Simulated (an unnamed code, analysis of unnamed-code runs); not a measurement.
# AlGaN2 (P3m1), nudged elastic band: H transfer from N to N (q = +1), part 2 of 6

Aim: the barrier of one jump in AlGaN2 (P3m1) at charge +1: H transfer from N to N. The model is a cell of 72 host atoms with 1 H put in; H is the atom that moves.

unnamed code; plane-wave PAW DFT, PBEsol; nudged elastic band between two relaxed defect structures at fixed charge in a uniform background.

So far: The starting structure; Relaxation of the start point, charge +1.

## (2) Relaxation of the start point, charge +1 (continued)

Level of this step: plane-wave PAW DFT, PBEsol; relaxation of all atoms of a defect supercell at fixed charge in a uniform background (unnamed code).

Step by step:

```
step  energy less that of the first step (eV)  largest force component (eV/Å)
   1                                   0.0000                         10.2549
   2                                  -1.9428                          5.1500
   3                                  -2.9095                          1.1038
   4                                  -3.0221                          0.2904
   5                                  -3.0271                          0.3210
   6                                  -3.0466                          0.1377
   7                                  -3.0505                          0.0785
   8                                  -3.0537                          0.0865
   9                                  -3.0593                          0.0988
  10                                  -3.0653                          0.6148
  11                                  -3.0701                          0.2412
  12                                  -3.0908                          0.4110
  13                                  -3.1123                          0.9446
  14                                  -3.1740                          0.2524
  15                                  -3.0426                          0.8538
  16                                  -3.1877                          0.2635
  17                                  -3.2003                          0.0566
  18                                  -3.2018                          0.0564
  19                                  -3.2019                          0.0724
  20                                  -3.2024                          0.0282
  21                                  -3.2024                          0.0299
  22                                  -3.2026                          0.0044
```

Relaxation step 15 was tried and not accepted.

The atoms that moved most (Å, from the sites as typed, ahead of the random displacement, the mean shift of all atoms taken out):

```
atom      dx      dy      dz  length
 H73  -0.448  -0.892  -0.499   1.116
Ga10  -0.074   0.119  -0.069   0.156
 Ga2   0.063  -0.117  -0.077   0.154
Al33   0.042   0.032   0.134   0.144
 N36  -0.106  -0.057   0.059   0.134
Ga34   0.039   0.035  -0.007   0.052
 N39   0.035   0.026   0.024   0.050
 N44   0.008   0.040   0.014   0.043
```

Neighbours of H73 at the end:

```
atom  distance (Å)
 N36         1.057
 Ga2         2.013
Ga10         2.048
Al33         2.073
  N4         2.214
 N12         2.263
  N7         2.666
Ga50         2.677
 N15         2.693
 Al1         2.714
```

Read from the output:

```yaml
free_energy: -90543.7240 eV
r_m_s_move_of_the_farther_half_of_the_atoms: 0.01438 Å
largest_move_from_the_ideal_geometry_of_this_structure_a_common_shift_of_the_far_atoms_taken_out: 1.130 Å
```

The relaxation gained 3.203 eV and ended with a largest force component of 0.0044 eV/Å.

## (3) Relaxation of the end point, charge +1

The end point is relaxed in the same cell and settings, so that the two energies compare. Atoms more than 3.2 Å from the middle of the hop start where the first relaxation left them, the nearer ones on or close to their ideal places, with small random displacements.

qp1.end/input.yaml reads:

```yaml
crystal:
  lattice:
    - [9.44005648, 0.0, 0.0]
    - [-4.72002824, 8.17532872, 0.0]
    - [0.0, 0.0, 10.19263602]
  atoms:
    - { symbol: Al, position: [0.00094179, -1.955e-05, 0.5013104] }
    - { symbol: Ga, position: [0.22222222, 0.11111111, 0.24860215] }
    - { symbol: "N", position: [0.22236511, 0.10967174, 0.05354878] }
    - { symbol: "N", position: [0.00241823, 0.00194518, 0.31365975] }
    - { symbol: Al, position: [-0.00186377, -0.00129788, 0.9984398] }
    - { symbol: Ga, position: [0.22174172, 0.110132, 0.74981859] }
    - { symbol: "N", position: [0.22222222, 0.11111111, 0.55627952] }
    - { symbol: "N", position: [-0.00045282, -1.369e-05, 0.81313919] }
    - { symbol: Al, position: [0.0, 0.33333333, 0.49976451] }
    - { symbol: Ga, position: [0.22222222, 0.44444444, 0.24860215] }
    - { symbol: "N", position: [0.22245633, 0.4454027, 0.05394969] }
    - { symbol: "N", position: [0.0, 0.33333333, 0.31355382] }
    - { symbol: Al, position: [-0.00169319, 0.33293918, 0.99859318] }
    - { symbol: Ga, position: [0.22173889, 0.44564876, 0.74977994] }
    - { symbol: "N", position: [0.22222222, 0.44444444, 0.55627952] }
    - { symbol: "N", position: [-0.00039441, 0.33372856, 0.81322434] }
    - { symbol: Al, position: [0.00048187, 0.66696109, 0.50037171] }
    - { symbol: Ga, position: [0.22124669, 0.77730462, 0.24846861] }
    - { symbol: "N", position: [0.22208864, 0.7773946, 0.05669563] }
    - { symbol: "N", position: [-0.00091361, 0.66673032, 0.31384492] }
    - { symbol: Al, position: [-0.00051685, 0.66641471, 0.99988217] }
    - { symbol: Ga, position: [0.22160458, 0.77776894, 0.74811871] }
    - { symbol: "N", position: [0.22265117, 0.77772709, 0.55628395] }
    - { symbol: "N", position: [-0.00016083, 0.66699274, 0.81388937] }
    - { symbol: Al, position: [0.33445204, 8.123e-05, 0.50117221] }
    - { symbol: Ga, position: [0.55664568, 0.11029439, 0.24812767] }
    - { symbol: "N", position: [0.55561321, 0.1104699, 0.05669964] }
    - { symbol: "N", position: [0.33532864, -0.00135697, 0.31444886] }
    - { symbol: Al, position: [0.33446055, -0.00131458, 0.99745976] }
    - { symbol: Ga, position: [0.55615434, 0.11152095, 0.74861242] }
    - { symbol: "N", position: [0.55677286, 0.11131098, 0.55660061] }
    - { symbol: "N", position: [0.33380159, -9.975e-05, 0.81261742] }
    - { symbol: Al, position: [0.33333333, 0.33333333, 0.49976451] }
    - { symbol: Ga, position: [0.55555556, 0.44444444, 0.24860215] }
    - { symbol: "N", position: [0.55278208, 0.4428439, 0.05861425] }
    - { symbol: "N", position: [0.33333333, 0.33333333, 0.31355382] }
    - { symbol: Al, position: [0.33206368, 0.33274524, 0.99816461] }
    - { symbol: Ga, position: [0.55711088, 0.44562805, 0.75088434] }
    - { symbol: "N", position: [0.55555556, 0.44444444, 0.55627952] }
    - { symbol: "N", position: [0.33329338, 0.33367293, 0.81270293] }
    - { symbol: Al, position: [0.33333333, 0.66666667, 0.49976451] }
    - { symbol: Ga, position: [0.55652705, 0.78044538, 0.24812711] }
    - { symbol: "N", position: [0.55565933, 0.77808466, 0.05669934] }
    - { symbol: "N", position: [0.33333333, 0.66666667, 0.31355382] }
    - { symbol: Al, position: [0.33441589, 0.66887725, 0.99765624] }
    - { symbol: Ga, position: [0.55613879, 0.77879242, 0.74868796] }
    - { symbol: "N", position: [0.55677475, 0.77845708, 0.55669689] }
    - { symbol: "N", position: [0.33382002, 0.66793497, 0.8127219] }
    - { symbol: Al, position: [0.66813414, 0.00081847, 0.50045323] }
    - { symbol: Ga, position: [0.8892483, 0.11185812, 0.24732162] }
    - { symbol: "N", position: [0.88961695, 0.11125242, 0.05615876] }
    - { symbol: "N", position: [0.66878447, 0.00144972, 0.31400686] }
    - { symbol: Al, position: [0.66719887, 0.00032985, 0.99915401] }
    - { symbol: Ga, position: [0.88908101, 0.1116527, 0.74825651] }
    - { symbol: "N", position: [0.8907184, 0.11185674, 0.55604784] }
    - { symbol: "N", position: [0.66722476, 0.00072273, 0.81341997] }
    - { symbol: Al, position: [0.66779033, 0.33317841, 0.50142968] }
    - { symbol: Ga, position: [0.88728916, 0.4445068, 0.24916916] }
    - { symbol: "N", position: [0.88814203, 0.44393344, 0.05746809] }
    - { symbol: "N", position: [0.662988, 0.33232725, 0.31461591] }
    - { symbol: Al, position: [0.6661432, 0.33230702, 1.00012652] }
    - { symbol: Ga, position: [0.88874312, 0.44506977, 0.74892401] }
    - { symbol: "N", position: [0.8898365, 0.44467411, 0.55655614] }
    - { symbol: "N", position: [0.66666813, 0.33356801, 0.8145084] }
    - { symbol: Al, position: [0.66776079, 0.66812651, 0.50155811] }
    - { symbol: Ga, position: [0.88728707, 0.777021, 0.24926836] }
    - { symbol: "N", position: [0.88818672, 0.77713228, 0.05756465] }
    - { symbol: "N", position: [0.66303371, 0.66497933, 0.31477896] }
    - { symbol: Al, position: [0.66616073, 0.66728693, 1.00011731] }
    - { symbol: Ga, position: [0.88873527, 0.77774424, 0.74890955] }
    - { symbol: "N", position: [0.88980477, 0.77808032, 0.55654184] }
    - { symbol: "N", position: [0.66670529, 0.66728923, 0.81451124] }
    - { symbol: H, position: [0.259601, 0.407066, 0.47455] }
total_charge: 1
basis:
  ecutwfc: 420
  xc_grid: 2
hamiltonian:
  xc: pbesol
kpoints:
  mp_grid: { grid: [1, 1, 1], shift: [0.25, 0.25, 0.25] }
scf:
  occupations: { method: fixed }
  max_iter: 150
output:
  forces: true
relax:
  f_tol: 0.02
  max_steps: 70
  random_displacement: { amplitude: 0.01, seed: 9843 }
```

Started as:

```sh
$ dft run input.yaml --threads 4 --pin off --max-ram 14131MiB --backend cpu --events-out ev --progress --plain --runs-dir out
```

Numbers of over 12 decimals in the logs are rounded to 6 here.

The program printed:

```text
[...]
Crystal: 73 atoms, lattice volume = 786.622 Å³
Basis set: ecut = 420 eV, 15335 PW (Γ), exchange–correlation on 128×128×144 points (8 copies of the dense FFT grid, shifted against one another)
Bands: 307, of which v1, the nominal top of the filled ones, is band 234 counted from 1 (233 counted from 0)
Symmetry: 1 space group operations
k-points: 1
[...]
SCF iter   1: F=—  HF=-90541.083219 eV  |F-HF|=—  |Δ(HF+E_count)|=         —  Δρ=1.32e-2  dr2=1.91e0  ethr=1.77e-3  ⟨swp⟩=5.0  Hψ=1014  notcnv=0  defer=71
[...]
SCF iter   8: F=-90540.476621 eV  HF=-90540.476621 eV  |F-HF|=2.41e-7  |Δ(HF+E_count)|=   1.08e-7  Δρ=9.99e-6  dr2=9.74e-7  ethr=2.14e-9  ⟨swp⟩=3.0  Hψ=776  notcnv=0
SCF 1 converged in 8 iterations: F = -90540.476621 eV  dr2 = 9.74e-7
[...]
--- Relaxed structure (9 steps of the walk, 8 accepted, 0 SCFs on fresh bases) ---
  F+E_penalty+E_count = -90543.60487713 eV   max|allowed force component| = 1.010e-2 eV/Å
  atoms:
    - { symbol: Al, position: [0.000150, -0.001717, 0.499526] }
    - { symbol: Ga, position: [0.222259, 0.110379, 0.248676] }
    [... 4 atoms left out ...]
    - { symbol: N, position: [0.222226, 0.108338, 0.557655] }
    [... 1 atom left out ...]
    - { symbol: Al, position: [-0.014257, 0.324967, 0.501308] }
    - { symbol: Ga, position: [0.222697, 0.443933, 0.241390] }
    [... 1 atom left out ...]
    - { symbol: N, position: [0.002115, 0.333762, 0.315217] }
    [... 2 atoms left out ...]
    - { symbol: N, position: [0.223176, 0.443530, 0.549546] }
    [... 17 atoms left out ...]
    - { symbol: Al, position: [0.340967, 0.325706, 0.500974] }
    [... 2 atoms left out ...]
    - { symbol: N, position: [0.332947, 0.333683, 0.314933] }
    [... 2 atoms left out ...]
    - { symbol: N, position: [0.558361, 0.444479, 0.557642] }
    [... 1 atom left out ...]
    - { symbol: Al, position: [0.341772, 0.681046, 0.501337] }
    [... 31 atoms left out ...]
    - { symbol: H, position: [0.221598, 0.445581, 0.446424] }
[key lines of the parts left out:]
SCF converged after 6 iterations
Free energy (F): -90543.604877 eV
Fermi energy:    8.175898 eV
```

Elapsed: 69 s, on 4 threads of Arm Neoverse V2, shared host; peak memory 1.4 GiB.

Relaxation path:

```
step  energy less that of the first step (eV)  largest force component (eV/Å)
   1                                   0.0000                         11.7401
   2                                  -1.8880                          5.8578
   3                                  -2.8640                          1.5038
   4                                  -3.0695                          0.7000
   5                                  -3.1101                          0.7079
   6                                  -3.1268                          0.1237
   7                                  -3.1279                          0.0345
   8                                  -3.1273                          0.0766
   9                                  -3.1283                          0.0101
```

Relaxation step 8 was tried and not accepted.

The atoms that moved most (Å, from the sites as typed, ahead of the random displacement):

```
atom      dx      dy      dz  length
 H73  -0.541   0.316  -0.286   0.688
Al33   0.108  -0.062   0.013   0.125
Al41   0.012   0.118   0.017   0.120
 Al9  -0.095  -0.068   0.016   0.118
Ga14   0.013  -0.010   0.098   0.099
Ga10   0.007  -0.003  -0.073   0.073
 N15   0.013  -0.007  -0.068   0.070
Al29  -0.006   0.009   0.036   0.037
```

Neighbours of H73 at the end:

```
atom  distance (Å)
 N15         1.052
Al41         2.005
 Al9         2.008
Al33         2.033
Ga10         2.090
 N44         2.234
 N12         2.238
 N36         2.264
```

Numbers from this step:

| Item | Value |
| --- | --- |
| free energy | -90543.6049 eV |
| r.m.s. move of the farther half of the atoms | 0.009623 Å |
| largest move from the ideal geometry of this structure, a common shift of the far atoms taken out | 0.6980 Å |

The relaxation gained 3.128 eV and ended with a largest force component of 0.010 eV/Å. The end lies 0.119 eV above the start.

(Continued in part 3 of 6.)

[Logs are printed without paths, hosts, clocks, repeated set-up lines and the standing remarks that a program may print on its own settings, such as how far it seeks lower states.]

[Hosts, paths, dates, database ids (printed as entryN), source tags and the programs' standing remarks are cut or masked in the printed files.]
